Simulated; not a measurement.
# CrPbO4 (Crocoite): how G0W0 depends on its starting point

One-shot GW is not self-consistent; how far does the start matter for CrPbO4 (Crocoite)?

Method: G0W0 on several functionals, plane waves, PAW.

This is a report of a sequence of runs, with most program output left out.

In doubt: masses and optical values from hybrid runs of this build are listed as unsure (step 4), which bears on the screening that GW takes from such a start.

**1. Set-up**

It takes space group P2_1/c (No. 14, monoclinic). Conventional cell: a = 6.790 Å, b = 7.430 Å, c = 8.718 Å, α = 90.00°, β = 127.10°, γ = 90.00°. Nearest to Cr lie 4 O at 1.63 to 1.66 Å. Pb has 6 O at 2.46 to 2.73 Å nearest. Nearest to O lie 1 Cr at 1.66 Å and 2 Pb at 2.46 to 2.54 Å. Nearest to O lie 1 Cr at 1.64 Å and 1 Pb at 2.47 Å. Nearest to O lie 1 Cr at 1.64 Å and 1 Pb at 2.53 Å. Nearest to O lie 1 Cr at 1.63 Å and 2 Pb at 2.56 to 2.73 Å. Farther neighbours and most contacts between anions are not listed.

Geometry: measured cell, ions relaxed with LDA. The runs that relaxed it are not among those shown. Spin-orbit coupling is left out unless a step names it. The default PAW set here is soft_2. Its files were made with PBE.

**2. G0W0 on LDA**

G0W0 replaces the xc potential by the self-energy, built once from these orbitals. Only a window of levels is corrected, while the sums run over the empty bands that the input names.

This step: G0W0 on LDA, plane waves, PAW.

input.yaml

```yaml
crystal:
  lattice:
    - [6.79, 0.0, 0.0]
    - [0.0, 7.43, 0.0]
    - [-5.2586571924, 0.0, 6.9533725059]
  atoms:
    - { symbol: Cr, position: [0.6827455781, 0.1648256637, 0.7987421291] }
    - { symbol: Cr, position: [0.3172544219, 0.6648256637, 0.7012578709] }
    - { symbol: Cr, position: [0.3172544219, 0.8351743363, 0.2012578709] }
    - { symbol: Cr, position: [0.6827455781, 0.3351743363, 0.2987421291] }
    - { symbol: Pb, position: [0.1871410961, 0.1341125341, 0.7842370291] }
    - { symbol: Pb, position: [0.8128589039, 0.6341125341, 0.7157629709] }
    - { symbol: Pb, position: [0.8128589039, 0.8658874659, 0.2157629709] }
    - { symbol: Pb, position: [0.1871410961, 0.3658874659, 0.2842370291] }
    - { symbol: O, position: [0.6494316439, 0.0945511798, 0.9623487129] }
    - { symbol: O, position: [0.3505683561, 0.5945511798, 0.5376512871] }
    - { symbol: O, position: [0.3505683561, 0.9054488202, 0.0376512871] }
    - { symbol: O, position: [0.6494316439, 0.4054488202, 0.4623487129] }
    - { symbol: O, position: [0.8549356126, 0.3467126587, 0.8754310506] }
    - { symbol: O, position: [0.1450643874, 0.8467126587, 0.6245689494] }
    - { symbol: O, position: [0.1450643874, 0.6532873413, 0.1245689494] }
    - { symbol: O, position: [0.8549356126, 0.1532873413, 0.3754310506] }
    - { symbol: O, position: [0.1828208078, 0.5129152685, 0.7454805302] }
    - { symbol: O, position: [0.8171791922, 1.0129152685, 0.7545194698] }
    - { symbol: O, position: [0.8171791922, 0.4870847315, 0.2545194698] }
    - { symbol: O, position: [0.1828208078, -0.0129152685, 0.2454805302] }
    - { symbol: O, position: [0.4038137271, 0.2105375638, 0.6106746281] }
    - { symbol: O, position: [0.5961862729, 0.7105375638, 0.8893253719] }
    - { symbol: O, position: [0.5961862729, 0.7894624362, 0.3893253719] }
    - { symbol: O, position: [0.4038137271, 0.2894624362, 0.1106746281] }
kpoints:
  mp_grid: { grid: [2, 2, 2] }
hamiltonian:
  xc: lda
scf:
  occupations: { method: fixed }
gw:
  n_empty_bands: 427
  ecut_chi: 66
  qp_bands: [v4, c4]
  qp_kpoints: band_edges
  screening: { model: contour_deformation }
```

Run with:

```sh
$ dft run input.yaml --threads 24 --pin off --max-ram 82944MiB --backend cuda --events-out ev --progress --plain --runs-dir out --devices 1 --max-vram 78GiB
```

Wall time 7.2 s (1 × NVIDIA GB200 (shared by 2 runs) with 24 threads of Arm Neoverse V2, shared host); peak memory 2.3 GiB; 21 s of CPU time.

This step gave:

```
bands summed                                 : 531
RPA ε∞ on this mesh (eigenvalues)            : 4.651, 4.981, 6.693
plane waves in the screening matrix          : 431
q-points in the mesh                         : 8
G0W0 gap on the mesh                         : 3.560 eV
k of the valence top                         : -0.5, 0, -0.5
k of the conduction bottom                   : -0.5, 0, 0
starting gap on the mesh                     : 1.794 eV
Z at the valence top                         : 0.7376
Z at the conduction bottom                   : 0.7236
least direct G0W0 gap on the computed points : 3.638 eV
```

The gap on the mesh goes from 1.79 eV to 3.56 eV, a correction of +1.77 eV. The program marks an edge row as in doubt. Between the two edge states, bare exchange in place of the xc potential would open the gap by 9.71 eV, and correlation takes back 7.94 eV.

**3. G0W0 on r2SCAN**

The same correction from a different start measures what one shot leaves open.

This step: G0W0 on r2SCAN, plane waves, PAW.

input.yaml: that of step 2 with these lines changed.

```diff
@@ -33,3 +33,3 @@
 hamiltonian:
-  xc: lda
+  xc: r2scan
 scf:
```

Run time: 10 s. Hardware: 1 × NVIDIA GB200 (shared by 2 runs) with 24 threads; peak memory 3.5 GiB.

This step gave:

- bands summed: 531
- RPA ε∞ on this mesh (eigenvalues): 4.143, 4.426, 5.763
- plane waves in the screening matrix: 431
- q-points in the mesh: 8
- G0W0 gap on the mesh: 3.579 eV
- k of the valence top: -0.5, 0, -0.5
- k of the conduction bottom: -0.5, 0, 0
- starting gap on the mesh: 2.036 eV
- Z at the valence top: 0.7528
- Z at the conduction bottom: 0.7312
- least direct G0W0 gap on the computed points: 3.656 eV

Against the run with 2×2×2 mesh, 427 empty bands, screening to 66 eV on LDA, the gap moves by +0.018 eV, while the start moved by +0.24 eV.

**4. G0W0 on HSE06**

This step: G0W0 on HSE06, plane waves, PAW.

input.yaml: that of step 3 with these lines changed.

```diff
@@ -33,3 +33,3 @@
 hamiltonian:
-  xc: r2scan
+  xc: hse06
 scf:
```

It took 39 s on 1 × NVIDIA GB200 (shared by 2 runs) with 24 threads; peak memory 3.1 GiB.

Numbers from this step:

```yaml
bands_summed: 531
rpa_eps_infinity_on_this_mesh_eigenvalues: 3.662, 3.870, 4.712
plane_waves_in_the_screening_matrix: 431
g0w0_gap_on_the_mesh: 3.843 eV
k_of_the_valence_top: -0.5, 0, -0.5
k_of_the_conduction_bottom: -0.5, 0, 0
starting_gap_on_the_mesh: 2.832 eV
least_direct_g0w0_gap_on_the_computed_points: 3.911 eV
```

Against the run with 2×2×2 mesh, 427 empty bands, screening to 66 eV on r2SCAN, the gap moves by +0.26 eV, while the start moved by +0.80 eV.

**5. Side by side**

All on the 2×2×2 mesh with 427 empty bands and screening to 66 eV. Times are wall times on 1 × NVIDIA GB200 (shared by 2 runs) with 24 threads of Arm Neoverse V2, shared host, good to a factor of about two.

| start | starting gap (eV) | shift (eV) | G0W0 gap (eV) | RPA ε∞ (harmonic mean) | Z (valence, conduction) | time |
| --- | --- | --- | --- | --- | --- | --- |
| LDA | 1.79 | +1.77 | 3.56 | 5.31 | 0.74, 0.72 | 7.2 s |
| r2SCAN | 2.04 | +1.54 | 3.58 | 4.68 | 0.75, 0.73 | 10 s |
| HSE06 | 2.83 | +1.01 | 3.84 | 4.03 | 0.78, 0.76 | 39 s |

How the two edges are built up, in eV (the quasiparticle level is the starting level plus Σx plus Σc less Vxc):

| run | edge | start | Σx | Σc | Vxc | Z | QP |
| --- | --- | --- | --- | --- | --- | --- | --- |
| LDA | valence top | 5.51 | -23.88 | 3.05 | -20.97 | 0.74 | 5.66 |
| LDA | conduction bottom | 7.31 | -17.87 | -4.89 | -24.67 | 0.72 | 9.22 |
| r2SCAN | valence top | 5.62 | -23.82 | 2.94 | -21.00 | 0.75 | 5.74 |
| r2SCAN | conduction bottom | 7.65 | -17.94 | -4.86 | -24.47 | 0.73 | 9.32 |
| HSE06 | valence top | 5.19 | -23.56 | 2.68 | -21.18 | 0.78 | 5.49 |
| HSE06 | conduction bottom | 8.03 | -17.30 | -4.54 | -23.15 | 0.76 | 9.34 |

For a hybrid start, Vxc holds its share of exact exchange.

**6. What came out**

| Item | Value |
| --- | --- |
| G0W0@LDA | 3.56 eV (start 1.79 eV) |
| G0W0@r2SCAN | 3.58 eV (start 2.04 eV) |
| G0W0@HSE06 | 3.84 eV (start 2.83 eV) |
| known limits | not at the basis limit; no spin polarisation; d states lean on the start; no spin-orbit coupling; coarse k mesh |

In words: The starting gaps span 1.04 eV and the G0W0 gaps 0.28 eV. Between LDA and HSE06, 0.28 eV of the 1.04 eV survives, 27 %. HSE06 screens less than LDA (ε∞ 4.03 against 5.31). Of the 0.28 eV by which its G0W0 gap is higher, the correlation part gives +0.73 eV, and exchange with the one-particle terms, which follow the orbitals, −0.44 eV. The smallest correction, +1.01 eV, is on HSE06, the start nearest to reproducing itself. Bands and cutoff are finite, so the gap is not at the basis limit. The miss can reach some tenths of an eV and take either sign; the mesh is an error of its own. The 2×2×2 mesh is coarse for this cell (its supercell is 14 Å along the shortest edge). The RPA ε∞ on it, from the LDA start, is 4.65, 4.98 and 6.69; such meshes misread the long-range screening, most where the gap is narrow. The runs have no spin polarisation. For a closed low-spin shell that is the natural state; where a d or f shell is open it is a constraint, and the gap is then not the crystal's own. With d states at the gap, one-shot GW leans hard on its start. The many-body steps are scalar-relativistic: spin-orbit coupling is not in them. The program marks a band-edge row as in doubt, so the gap is less sure than its digits.

[Paths, hosts, dates, memory and timing lines, banners, echoed tables and standing remarks are left out of the program output.]

[Logs are printed without paths, hosts, clocks, repeated set-up lines and the standing remarks that a program may print on its own settings, such as how far it seeks lower states.]

[Runs of the session that timed out or met a known fault of the program may be left out.]

[Cells called generated may have been cut or substituted from an entry of the Crystallography Open Database or the Materials Project.]

[Hosts, paths, dates, database ids (printed as entryN), source tags and the programs' standing remarks are cut or masked in the printed files.]
